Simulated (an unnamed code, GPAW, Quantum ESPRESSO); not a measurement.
## The valence band of GaS as photoemission sees it

Wanted: projected DOS of GaS, weighted into photoemission and X-ray emission spectra, at several levels of theory.

Program: unnamed code, Quantum ESPRESSO 7.5 and GPAW 26.7.0. Level of theory: DFT, PBEsol, plane-wave PAW, default files, scalar-relativistic, in the first sound run; inputs show where later runs differ. Results are calculated unless marked as measured.

**Measured values to reproduce.**

“Photoelectric Properties of GaS1−xSex (0 ≤ x ≤ 1) Layered Crystals” (2024, pmc:11054839) reports for GaS, 2H beta layered hexagonal, by optical absorption, Tauc plot (layered crystal grown by chemical vapour transport with I2, 300 K): band gap (indirect gap from Tauc plot) 2.58 eV [Tauc extrapolation of room-temperature absorption; excitonic effects not separated].

Most raw output is cut from this account.

### 1. The structure

The structure is hexagonal, space group P6_3/mmc (No. 194). Conventional cell: a = 3.585 Å, b = 3.585 Å, c = 15.500 Å, α = 90.00°, β = 90.00°, γ = 120.00°. Nearest to Ga lie 3 S at 2.34 Å and 1 Ga at 2.48 Å. Nearest to S lie 3 Ga at 2.34 Å. Farther neighbours and most contacts between anions are not listed.

### 2. Self-consistent run, DOS and bands

The base run gives the projected DOS, from which the spectra are built. The DOS is taken on a denser mesh than the density.

input.yaml

```yaml
crystal:
  lattice:
    - [3.585, 0.0, 0.0]
    - [-1.7925, 3.1047010726, 0.0]
    - [0.0, 0.0, 15.5]
  atoms:
    - { symbol: Ga, position: [0.6666666667, 0.3333333333, 0.83] }
    - { symbol: Ga, position: [0.3333333333, 0.6666666667, 0.33] }
    - { symbol: Ga, position: [0.6666666667, 0.3333333333, 0.67] }
    - { symbol: Ga, position: [0.3333333333, 0.6666666667, 0.17] }
    - { symbol: S, position: [0.6666666667, 0.3333333333, 0.4] }
    - { symbol: S, position: [0.3333333333, 0.6666666667, 0.9] }
    - { symbol: S, position: [0.6666666667, 0.3333333333, 0.1] }
    - { symbol: S, position: [0.3333333333, 0.6666666667, 0.6] }
kpoints:
  mp_grid: { grid: [6, 6, 2] }
  band_path:
    path:
      - [[0.0, 0.0, 0.0], [0.5, 0.0, 0.0], [0.333333, 0.333333, 0.0], [0.0, 0.0, 0.0], [0.0, 0.0, 0.5], [0.5, 0.0, 0.5], [0.333333, 0.333333, 0.5], [0.0, 0.0, 0.5]]
      - [[0.5, 0.0, 0.5], [0.5, 0.0, 0.0]]
      - [[0.333333, 0.333333, 0.5], [0.333333, 0.333333, 0.0]]
    npoints: 10
scf:
  occupations: { method: fermi_dirac, width: 0.02 }
  n_extra_bands: 20
hamiltonian:
  xc: pbesol
  pseudopotentials: { kind: paw }
output:
  forces: true
  stress: true
  dos:
    projected: true
    de: 0.05
    e_range: [-28, 12]
    nscf_kmesh: { grid: [12, 12, 4] }
  fatbands: true
  write_density: true
  write_potential: true
  elf: true
  volumetric_format: npy
```

Launch:

```
> dft run input.yaml --threads 4 --pin off --max-ram 8192MiB --backend cpu --events-out ev --progress --plain --runs-dir out
```

Elapsed: 13 s, on 4 threads of Intel Xeon at 2.60GHz (Ice Lake), shared host; peak memory 0.84 GiB; 50 s of CPU time.

Numbers from this step:

| Property | Result |
| --- | --- |
| free energy | -18517.6145 eV |
| Fermi energy | 6.983 eV |
| symmetry operations | 24 |
| pressure | -0.8164 GPa |
| gap on the k-mesh | 1.461 eV |
| zero of energy | valence-band maximum |
| share of occupied states in no projected shell | 0.0032 of the occupied states in the window |
| gap on the path | 1.461 eV |
| least direct gap on the path | 1.535 eV |
| valence top on path | 0 eV |

Electronic bands along the path, in eV, zero at the valence-band maximum; v1 is the highest filled band, c1 the lowest empty one:

| point | v4 | v3 | v2 | v1 | c1 | c2 | c3 | c4 |
| --- | --- | --- | --- | --- | --- | --- | --- | --- |
| Γ | -1.50 | -1.43 | -1.43 | 0.00 | 1.53 | 2.25 | 2.71 | 2.93 |
| halfway | -2.24 | -2.08 | -1.02 | -0.60 | 2.24 | 2.68 | 2.69 | 2.80 |
| M | -2.60 | -2.38 | -2.23 | -1.66 | 1.46 | 1.58 | 1.96 | 2.28 |
| halfway | -2.71 | -2.26 | -2.19 | -1.66 | 2.16 | 2.18 | 2.40 | 3.04 |
| K | -2.38 | -2.38 | -1.98 | -1.98 | 1.66 | 2.20 | 3.12 | 3.12 |
| halfway | -2.68 | -2.33 | -0.97 | -0.78 | 2.86 | 3.07 | 3.12 | 3.30 |
| Γ | -1.50 | -1.43 | -1.43 | 0.00 | 1.53 | 2.25 | 2.71 | 2.93 |
| halfway | -1.44 | -1.44 | -1.26 | -0.24 | 1.71 | 2.19 | 2.73 | 2.89 |
| A | -1.46 | -1.46 | -0.75 | -0.75 | 1.99 | 1.99 | 2.80 | 2.80 |
| halfway | -2.13 | -2.13 | -0.75 | -0.75 | 2.40 | 2.40 | 2.77 | 2.77 |
| L | -2.60 | -2.60 | -1.94 | -1.94 | 1.67 | 1.67 | 1.95 | 1.95 |
| halfway | -2.46 | -2.46 | -1.87 | -1.87 | 2.18 | 2.18 | 2.67 | 2.67 |
| H | -2.57 | -2.57 | -1.85 | -1.85 | 1.90 | 1.90 | 3.00 | 3.00 |
| halfway | -2.74 | -2.74 | -0.83 | -0.83 | 2.98 | 2.98 | 3.20 | 3.20 |
| A | -1.46 | -1.46 | -0.75 | -0.75 | 1.99 | 1.99 | 2.80 | 2.80 |
| jump to L | -2.60 | -2.60 | -1.94 | -1.94 | 1.67 | 1.67 | 1.95 | 1.95 |
| halfway | -2.62 | -2.44 | -2.15 | -1.74 | 1.51 | 1.71 | 1.87 | 2.19 |
| M | -2.60 | -2.38 | -2.23 | -1.66 | 1.46 | 1.58 | 1.96 | 2.28 |
| jump to H | -2.57 | -2.57 | -1.85 | -1.85 | 1.90 | 1.90 | 3.00 | 3.00 |
| halfway | -2.48 | -2.48 | -1.90 | -1.90 | 1.72 | 2.10 | 3.05 | 3.05 |
| K | -2.38 | -2.38 | -1.98 | -1.98 | 1.66 | 2.20 | 3.12 | 3.12 |

Of the projections kept (Ga s, Ga p, S s, S p, not projected), the largest for each band there; the rest of the weight can lie on other orbitals:

| point | v4 | v3 | v2 | v1 | c1 | c2 | c3 | c4 |
| --- | --- | --- | --- | --- | --- | --- | --- | --- |
| Γ | S p 0.73 | S p 0.90 | S p 0.90 | S p 0.76 | Ga s 0.40 | S p 0.29 | Ga p 0.40 | Ga p 0.40 |
| M | S p 0.79 | S p 0.82 | S p 0.45 | S p 0.47 | Ga p 0.51 | Ga s 0.49 | Ga p 0.47 | Ga s 0.41 |
| K | S p 0.87 | S p 0.87 | Ga p 0.54 | Ga p 0.54 | Ga p 0.50 | Ga p 0.55 | Ga s 0.55 | Ga s 0.55 |
| Γ | S p 0.73 | S p 0.90 | S p 0.90 | S p 0.76 | Ga s 0.40 | S p 0.29 | Ga p 0.40 | Ga p 0.40 |
| A | S p 0.90 | S p 0.90 | S p 0.69 | S p 0.69 | Ga s 0.33 | Ga s 0.33 | Ga p 0.42 | Ga p 0.42 |
| L | S p 0.80 | S p 0.80 | S p 0.47 | S p 0.47 | Ga p 0.47 | Ga p 0.47 | Ga s 0.41 | Ga s 0.41 |

The DOS has structure finer than the step of the table below, so its rows give means over 1 eV, whole bins alone (the curve runs from -16.6 to 8.79 eV). Peaks (eV: height): total -15.1: 44.8, -14.7: 106; S 3p -6.5: 3.37, -4.2: 4.17, -2.3: 7.44, 2.9: 2.40; Ga 4p 2.2: 2.41, 4.4: 4.09, 5.1: 6.83, 7.6: 2.36; S 3s -15.1: 4.62, -12.4: 5.56, -6.6: 0.918; Ga 4s -7.3: 3.18, -6.6: 3.41, 2.9: 2.96, 5.1: 0.479.

Table of DOS by E, zero at the valence-band maximum; means over each step; values in states/eV/cell:

| E (eV) | total | S 3p | Ga 4p | S 3s | Ga 4s | Ga 3d |
| --- | --- | --- | --- | --- | --- | --- |
| -16 | 0 | 0 | 0 | 0 | 0 | 0 |
| -15 | 38.5 | 0.148 | 0.206 | 0.822 | 0.0822 | 37.2 |
| -14 | 2.66 | 0.0214 | 0.161 | 0.574 | 0.215 | 1.68 |
| -13 | 3.76 | 0.0689 | 0.695 | 2.13 | 0.352 | 0.505 |
| -12 | 3.12 | 0.0224 | 0.531 | 2.06 | 0.0932 | 0.412 |
| -11 | 0 | 0 | 0 | 0 | 0 | 0 |
| -10 | 0 | 0 | 0 | 0 | 0 | 0 |
| -9 | 0 | 0 | 0 | 0 | 0 | 0 |
| -8 | 0.146 | 0.0581 | 0.00878 | 0.00244 | 0.0743 | 6.1e-4 |
| -7 | 4.51 | 1.62 | 0.557 | 0.326 | 1.96 | 0.0207 |
| -6 | 1.91 | 0.898 | 0.260 | 0.140 | 0.586 | 0.00994 |
| -5 | 1.36 | 0.771 | 0.200 | 0.113 | 0.259 | 0.00891 |
| -4 | 5.00 | 3.17 | 1.33 | 0.159 | 0.281 | 0.0278 |
| -3 | 6.98 | 5.27 | 1.34 | 0.121 | 0.146 | 0.0469 |
| -2 | 5.58 | 4.05 | 1.15 | 0.0819 | 0.218 | 0.0366 |
| -1 | 2.22 | 1.38 | 0.564 | 0.0246 | 0.197 | 0.00913 |
| 0 | 0.284 | 0.203 | 0.0529 | 0.00302 | 0.0189 | 0.00141 |
| 1 | 0.00838 | 0.00187 | 0.00423 | 0.00107 | 5.7e-4 | 0 |
| 2 | 3.41 | 1.01 | 1.30 | 0.223 | 0.579 | 0.0125 |
| 3 | 4.56 | 1.39 | 0.986 | 0.230 | 1.63 | 0.00652 |
| 4 | 4.06 | 0.598 | 2.19 | 0.251 | 0.212 | 0.00583 |
| 5 | 7.32 | 1.28 | 4.03 | 0.236 | 0.319 | 0.00872 |
| 6 | 2.13 | 0.253 | 1.14 | 0.0657 | 0.135 | 0.00136 |
| 7 | 4.77 | 0.377 | 1.79 | 0.119 | 0.0747 | 0.00224 |
| 8 | 5.30 | 0.352 | 1.31 | 0.0890 | 0.0837 | 0.00212 |

Simulated valence spectra by photon energy, shown to 13 eV, since a deeper line would dwarf them at some energies; the 100 % can be that line's tail at the edge; this run's widths, added to any smearing of the DOS itself: Gaussian 0.35 eV, Lorentzian 0.1 eV. The intensity by binding energy, zero at the valence-band maximum; values in % of the maximum within 13 eV:

| binding energy (eV) | 21.2 eV | 100 eV | 250 eV | 1486.7 eV | 5414.7 eV |
| --- | --- | --- | --- | --- | --- |
| -1.0 | 0.391 | 0.436 | 0.382 | 0.226 | 0.140 |
| -0.5 | 0.634 | 0.622 | 0.524 | 0.325 | 0.208 |
| 0.0 | 3.03 | 2.37 | 1.82 | 1.23 | 0.820 |
| 0.5 | 13.0 | 9.58 | 7.17 | 5.15 | 3.69 |
| 1.0 | 28.4 | 20.5 | 15.4 | 11.8 | 9.02 |
| 1.5 | 35.9 | 25.6 | 19.4 | 15.4 | 11.8 |
| 2.0 | 58.0 | 42.0 | 31.3 | 21.4 | 13.4 |
| 2.5 | 99.7 | 73.5 | 53.8 | 33.5 | 17.5 |
| 3.0 | 85.6 | 62.3 | 46.1 | 30.0 | 16.6 |
| 3.5 | 58.9 | 42.8 | 32.0 | 22.1 | 13.5 |
| 4.0 | 55.7 | 40.8 | 30.9 | 24.3 | 17.9 |
| 4.5 | 40.0 | 30.7 | 23.4 | 19.5 | 16.4 |
| 5.0 | 11.6 | 10.6 | 8.30 | 8.11 | 8.65 |
| 5.5 | 9.08 | 9.10 | 7.19 | 7.60 | 8.92 |
| 6.0 | 12.9 | 12.5 | 9.87 | 10.9 | 13.3 |
| 6.5 | 36.9 | 37.0 | 29.8 | 40.0 | 53.6 |
| 7.0 | 18.6 | 21.5 | 17.6 | 25.2 | 36.3 |
| 7.5 | 14.3 | 16.0 | 12.9 | 18.0 | 27.1 |
| 8.0 | 0.990 | 1.84 | 1.73 | 1.46 | 1.69 |
| 8.5 | 0.413 | 1.38 | 1.42 | 0.851 | 0.707 |
| 9.0 | 0.265 | 1.43 | 1.51 | 0.787 | 0.524 |
| 9.5 | 0.193 | 1.61 | 1.74 | 0.848 | 0.493 |
| 10.0 | 0.151 | 1.93 | 2.10 | 1.00 | 0.547 |
| 10.5 | 0.122 | 2.44 | 2.66 | 1.29 | 0.705 |
| 11.0 | 0.102 | 3.31 | 3.61 | 1.84 | 1.09 |
| 11.5 | - | 5.39 | 5.79 | 3.48 | 2.49 |
| 12.0 | - | 38.5 | 38.7 | 36.9 | 36.0 |
| 12.5 | - | 94.1 | 94.4 | 93.4 | 93.2 |

Maxima picked by a test of local sharpness, so broad peaks and shoulders can be missing; peaks within 0.45 eV of a curve's cut are left out. Valence peaks, by row:

| photon energy (eV) | binding energy (eV) | height (% of the maximum within 13 eV) | main shell | its share (%) |
| --- | --- | --- | --- | --- |
| 21.2 | 7.28 | 20.61 | S 3p | 94.31 |
| 21.2 | 6.58 | 38.73 | S 3p | 85.99 |
| 21.2 | 4.18 | 59.69 | S 3p | 87.24 |
| 21.2 | 2.53 | 100 | S 3p | 93.95 |
| 21.2 | 1.03 | 28.7 | S 3p | 88.66 |
| 100 | 14.78 | 3355 | Ga 3d | 99.71 |
| 100 | 12.38 | 100 | Ga 3d | 52.89 |
| 100 | 7.28 | 23.37 | S 3p | 59.8 |
| 100 | 6.58 | 39.45 | S 3p | 60.69 |
| 100 | 4.18 | 43.65 | S 3p | 85.77 |
| 100 | 2.53 | 73.64 | S 3p | 91.71 |
| 100 | 1.03 | 20.64 | S 3p | 88.64 |
| 250 | 14.78 | 3800 | Ga 3d | 99.79 |
| 250 | 12.38 | 100 | Ga 3d | 59.95 |
| 250 | 7.28 | 18.89 | S 3p | 51.35 |
| 250 | 6.58 | 31.83 | S 3p | 52.21 |
| 250 | 4.18 | 33.09 | S 3p | 78.54 |
| 250 | 2.53 | 53.94 | S 3p | 86.93 |
| 250 | 1.03 | 15.51 | S 3p | 81.9 |
| 1487 | 14.78 | 1337 | Ga 3d | 99.01 |
| 1487 | 12.38 | 100 | S 3s | 72.26 |
| 1487 | 7.28 | 27.01 | Ga 4s | 67.38 |
| 1487 | 6.58 | 43.55 | Ga 4s | 49.62 |
| 1487 | 4.18 | 26.35 | S 3p | 50.66 |
| 1487 | 2.53 | 33.62 | S 3p | 71.64 |
| 5415 | 14.78 | 267.6 | Ga 3d | 94.09 |
| 5415 | 12.38 | 100 | S 3s | 87.71 |
| 5415 | 7.28 | 40.74 | Ga 4s | 86.7 |
| 5415 | 6.63 | 58.83 | Ga 4s | 71.51 |
| 5415 | 4.23 | 19.82 | Ga 4s | 35.46 |
| 5415 | 2.53 | 17.56 | S 3p | 46.3 |
| 5415 | 1.78 | 14.18 | Ga 4s | 40.96 |

The intensity has structure finer than the step of the table below, so its rows give means over 1 eV, whole bins alone (the curve runs from -16.6 to 1.39 eV). Peaks (eV: height): Ga K-beta valence -12.7: 46.2, -3.1: 100.0; Ga K-beta valence, E along x -12.6: 54.3, -3.1: 100; Ga K-beta valence, E along y -12.6: 54.3, -3.1: 100; Ga K-beta valence, E along z -13.2: 32.9, -6.5: 77.4, -1.6: 129; Ga L3-N1 -13.3: 23.0, -6.8: 99.9.

Shapes are the site's partial DOS without matrix elements, which overweights lines from ligand s bands. The intensity by emission energy less the core level's binding energy, zero at the valence-band maximum; means over each step; 7 of 10 lines; values in % of the unpolarised maximum:

| emission energy less the core level's binding energy (eV) | Ga K-beta valence | Ga K-beta valence, E along x | Ga K-beta valence, E along y | Ga K-beta valence, E along z | Ga L3-N1 | S K-beta | S K-beta, E along x |
| --- | --- | --- | --- | --- | --- | --- | --- |
| -16 | 9.49 | 10.2 | 10.2 | 8.08 | 2.23 | 0.576 | 0.517 |
| -15 | 17.7 | 18.9 | 18.9 | 15.5 | 7.08 | 2.18 | 2.09 |
| -14 | 28.4 | 29.7 | 29.7 | 25.8 | 16.1 | 1.46 | 1.53 |
| -13 | 43.2 | 49.0 | 49.0 | 31.7 | 21.6 | 1.58 | 1.73 |
| -12 | 36.2 | 43.6 | 43.6 | 21.4 | 10.3 | 1.11 | 1.18 |
| -11 | 17.6 | 20.2 | 20.2 | 12.6 | 3.68 | 0.863 | 0.931 |
| -10 | 11.5 | 11.5 | 11.5 | 11.6 | 3.85 | 1.18 | 1.31 |
| -9 | 12.2 | 10.3 | 10.3 | 15.8 | 7.51 | 2.09 | 2.46 |
| -8 | 19.6 | 14.2 | 14.2 | 30.3 | 32.8 | 7.63 | 10.1 |
| -7 | 36.1 | 22.1 | 22.1 | 64.2 | 91.8 | 24.9 | 32.1 |
| -6 | 43.5 | 30.1 | 30.1 | 70.4 | 57.4 | 22.8 | 28.7 |
| -5 | 58.0 | 52.8 | 52.8 | 68.4 | 27.5 | 27.6 | 28.8 |
| -4 | 89.1 | 87.3 | 87.3 | 92.7 | 22.2 | 60.9 | 57.5 |
| -3 | 98.9 | 98.0 | 98.0 | 101 | 15.0 | 91.0 | 84.6 |
| -2 | 87.1 | 69.9 | 69.9 | 121 | 16.2 | 73.5 | 67.4 |
| -1 | 58.3 | 33.5 | 33.5 | 108 | 14.0 | 33.2 | 20.5 |
| 0 | 28.6 | 15.6 | 15.6 | 54.6 | 4.81 | 10.5 | 5.02 |

The broadened DOS, unweighted empty DOS by E, zero at the valence-band maximum; read off at these points:

| E (eV) | broadened DOS, unweighted empty DOS (states/eV/cell) |
| --- | --- |
| -0.96 | 0 |
| -0.66 | 0 |
| -0.36 | 0 |
| 0.04 | 0 |
| 0.34 | 0 |
| 0.64 | 1.3e-5 |
| 0.94 | 0.00231 |
| 1.24 | 0.0795 |
| 1.54 | 0.714 |
| 1.94 | 3.24 |
| 2.24 | 4.96 |
| 2.54 | 5.56 |
| 2.74 | 5.90 |
| 2.84 | 5.87 |
| 3.14 | 4.10 |
| 3.44 | 1.54 |
| 3.84 | 2.62 |
| 4.14 | 5.68 |
| 4.44 | 6.67 |
| 4.74 | 7.13 |
| 5.04 | 8.90 |
| 5.34 | 5.75 |
| 5.74 | 1.74 |
| 6.04 | 2.21 |
| 6.34 | 3.05 |
| 6.64 | 3.87 |
| 6.94 | 4.95 |
| 7.24 | 5.43 |
| 7.64 | 6.11 |
| 7.94 | 5.00 |
| 8.24 | 4.60 |

Electrostatic potential energy in the ac plane at fractional y = 0.333, with atoms of Ga and S within 0.2 Å of it. With pseudopotentials it is smooth inside the atoms' cores, unlike the true potential.

Values in eV, 24 rows by 14 columns, each cell a mean:
```
 11  10  10  10  11  11  11  11  11  11  11  11  11  11
  8   7   6   6   8   9   9   9   9   9   9   9   9   9
  6   5   4   4   5   6   4   0  -4  -6  -5  -2   3   5
  5   7   7   7   6   2  -7 -16 -17 -16 -17 -16 -12  -2
  6   8   9   9   7   3  -5 -14 -16 -16 -16 -15 -10   0
  9   9  10  10   9   8   6   2  -1  -3  -2   1   4   7
  8   9   9   9   8   7   4  -3  -7  -9  -8  -4   1   5
  6   8   9   8   7   2  -8 -16 -17 -16 -16 -17 -13  -2
  5   6   6   6   6   3  -4 -13 -16 -16 -16 -14  -8   0
  6   5   4   4   5   6   6   5   2   1   1   4   6   7
  9   8   8   8   9   9  10  10  10  10  10  10  10  10
 11  11  11  11  11  11  11  11  11  11  11  11  11  11
 11  11  11  11  11  10  10   8   6   5   5   7   9  10
  8  10  10  10   9   7   0 -16 -23 -25 -25 -20  -7   4
  6   7   7   7   7   4  -7 -27 -28 -24 -26 -28 -17  -1
  4   3   2   2   4   5   4  -2  -9 -13 -11  -5   2   5
  5   4   3   3   5   7   8   9   9   9   9   9   8   7
  8   8   7   8   8   9   9  10  10  10  10  10  10   9
  8   7   6   7   7   8   9  10  10  10  10  10   9   9
  5   3   1   2   4   6   7   8   7   7   7   7   7   7
  5   4   3   4   5   4   1 -11 -19 -22 -21 -15  -4   3
  7   8   8   8   7   4  -8 -28 -28 -23 -25 -29 -18  -1
  9  10  10  10  10   8   4  -7 -15 -18 -17 -10   0   6
 11  11  11  11  11  11  11  10   9   9   9  10  10  11
```
Columns run along a (3.6 Å; values clipped at the 3rd and 97th percentile), rows up along c (15.5 Å). Atoms in or near the plane, at fractional coordinates: Ga at (0.67, 0.83), Ga at (0.67, 0.67), S at (0.67, 0.40), S at (0.67, 0.10).

Valence density in the ac plane at fractional y = 0.333, with atoms of Ga and S within 0.2 Å of it. It is the smooth field of the valence electrons, not physical close to the nuclei.

Ten steps, logarithmic in the rise over the least value, from '0' (0 e/Å³) to '9' (29 e/Å³), each cell a mean:
```
00000000000000
01111000000000
11111111122111
11111124798531
00000114788521
00000011222110
00000012233210
00000125899631
11111113676421
11111111111111
00100000000000
00000000000000
00000001111100
00000122333321
10001123212332
11111112222221
00100000000000
00000000000000
00000000000000
01110011111110
11111122323221
10001123212332
00000012233221
00000000010000
```
Columns run along a (3.6 Å), rows up along c (15.5 Å). Atoms in or near the plane, at fractional coordinates: Ga at (0.67, 0.83), Ga at (0.67, 0.67), S at (0.67, 0.40), S at (0.67, 0.10).

ELF in the ac plane at fractional y = 0.333, with atoms of Ga and S within 0.2 Å of it. It is the smooth field of the valence electrons, not physical close to the nuclei.

Ten even steps from '0' (0.02) to '9' (0.88), each cell a mean:
```
23442100000000
67887531000124
77887642211235
45555321010123
22112222110122
21002456655665
21002344444444
22222221010122
56666431100123
78887642111235
57776420000013
01221000111000
10001358999874
52014799877998
63125898412699
42223578878886
22222223333332
34554210000001
34443210000011
22222345555543
52224688767898
63125898312699
41003699999998
00000135777642
```
Columns run along a (3.6 Å), rows up along c (15.5 Å). Atoms in or near the plane, at fractional coordinates: Ga at (0.67, 0.83), Ga at (0.67, 0.67), S at (0.67, 0.40), S at (0.67, 0.10).

Recipe: projected DOS times atomic cross section and asymmetry factor (unpolarised light, 90° from the beam), occupied states only, Fermi edge at 20 K, a Lorentzian width of 0.1 eV growing by 0 eV per eV of binding energy, and a resolution of 0.35 eV. Curves are cut 10 eV under the photon energy, above any shell that the free atom's threshold puts out of reach, or at the lower edge of the window: 11.2 eV at 21.2 eV, 16.6 eV at 100 eV, 16.6 eV at 250 eV, 16.6 eV at 1486.7 eV and 16.6 eV at 5414.7 eV. Matrix elements of the solid and inelastic losses aren't modelled, nor non-dipole terms, which matter above 3 keV.

Share of each shell in the spectrum's area (%), by photon energy:

| shell | 21.2 eV | 100 eV | 250 eV | 1486.7 eV | 5414.7 eV |
| --- | --- | --- | --- | --- | --- |
| Ga 4s | 0.2 | 0.6 | 0.5 | 4.1 | 20.4 |
| Ga 4p | 9.3 | 0.2 | 0.3 | 2.2 | 4.5 |
| Ga 3d | 0.0 | 88.7 | 92.1 | 77.6 | 38.1 |
| S 3s | 0.0 | 2.8 | 2.2 | 10.1 | 31.7 |
| S 3p | 90.5 | 7.7 | 4.9 | 6.0 | 5.3 |

At this level the gap is 1.46 eV on the path.

(Continued in part 2 of 3.)

[Logs are printed without paths, hosts, clocks, repeated set-up lines and the standing remarks that a program may print on its own settings, such as how far it seeks lower states.]

[Hosts, paths, dates, database ids (printed as entryN), source tags and the programs' standing remarks are cut or masked in the printed files.]

[Maps of the electrostatic potential energy from the unnamed code leave out the sawtooth potential of an applied field or a dipole correction, so their vacuum need not be flat; work functions include it.]

[Peak lists hold at most the 14 tallest peaks of each spectrum; further lines can be left out.]
